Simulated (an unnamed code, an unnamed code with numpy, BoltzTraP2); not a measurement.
## Selenium: Seebeck coefficient, 600 K against p-type doping, fitted and tested on a withheld row

System: Selenium, 3 Se in the cell, space group P3_121. Cell as run: a = 4.522, b = 4.522, c = 5.045 Å, angles 90.0, 90.0, 120.0°, 3 atoms. From the study “Selenium: band edges, effective masses and transport”.

Method: DFT PBE, scalar-relativistic, plane waves, PAW (unnamed code). Settings shared by all rows: cutoff 420 eV. Semilocal functionals usually give gaps that are too small, and light masses that are too light along with them. Spin–orbit coupling is left out, which can shift and split bands of the heavier elements.

Boltzmann transport in rigid bands with a constant relaxation time, without phonon drag. Mean of the diagonal.

Computed values, one withheld:

```
p-type doping (cm⁻³)  Seebeck coefficient, 600 K (μV/K)
            1.000e17                              885.8
            1.000e18                                  ?
            3.000e18                              600.7
            1.000e19                              497.1
            3.000e19                              402.7
            1.000e20                              300.0
            3.000e20                              208.3
            1.000e21                              114.4
```

Q: Choose a law, fit it, and give the withheld Seebeck coefficient, 600 K (p-type doping = 1.000e18 cm⁻³).

**Law.** For a non-degenerate semiconductor the Seebeck coefficient moves by (k/e) ln 10 = 198 μV/K for each decade of carriers, a straight line in log10 n. Only rows with |S| over 200 μV/K (a picked bound, near the onset of degeneracy) and past any maximum of |S| are used. In symbols, S = c0 + c1 log10 n, with Seebeck coefficient, 600 K in μV/K.

**Fit.** Least squares on 6 rows: the means are 19.0718 for log10 n and 482.433 for the value; the sums about the means are Sxx = 7.65163 and Sxy = -1493.95. So c1 = Sxy/Sxx = -195.246 and c0 = 482.433 − c1 × 19.0718 = 4206.13.

```
p-type doping (cm⁻³)  log10 n  computed     fit  computed − fit
            1.000e17       17     885.8  886.95           -1.15
            3.000e18   18.477     600.7  598.57            2.13
            1.000e19       19     497.1  496.46            0.64
            3.000e19   19.477     402.7  403.32           -0.62
            1.000e20       20     300.0  301.21           -1.21
            3.000e20   20.477     208.3  208.08            0.22
```

The slope is -195 μV/K a decade, 98 % of the non-degenerate 198.

**Prediction.** At p-type doping = 1.000e18 cm⁻³, log10 n = 18, so the law predicts 691.70 μV/K. The computed value is 695.3 μV/K, 3.60 above the prediction (0.5 % of it). The row lies between fitted rows, so this is an interpolation. The miss is 3.1 times the rms residual of the fit, 1.17.

Measured cost of this study's runs, whether or not they are used above (unnamed code, PBE, Se, 3 atoms, cutoff 420 eV), all on 2 threads of AMD EPYC 9R45 (Zen 5), shared host:

| run | k-mesh | dense mesh | runs | wall time |
| --- | --- | --- | --- | --- |
| SCF | 6×6×4 | – | 1 | 0.88 s |
| cell relaxation | 9×9×6 | – | 4 | 4.3 to 17 s each |
| SCF, dense-mesh levels and bands, from a saved state | 9×9×6 | 18×18×12 | 1 | 13 s |
| SCF and states at listed k-points, from a saved state | 9×9×6 | – | 3 | 2.3 to 7.2 s each |

[Launcher and loader lines and one remark on files are left out of these logs.]

[Logs are printed without paths, hosts, clocks, repeated set-up lines and the standing remarks that a program may print on its own settings, such as how far it seeks lower states.]

[Hosts, paths, dates, database ids (printed as entryN), source tags and the programs' standing remarks are cut or masked in the printed files.]
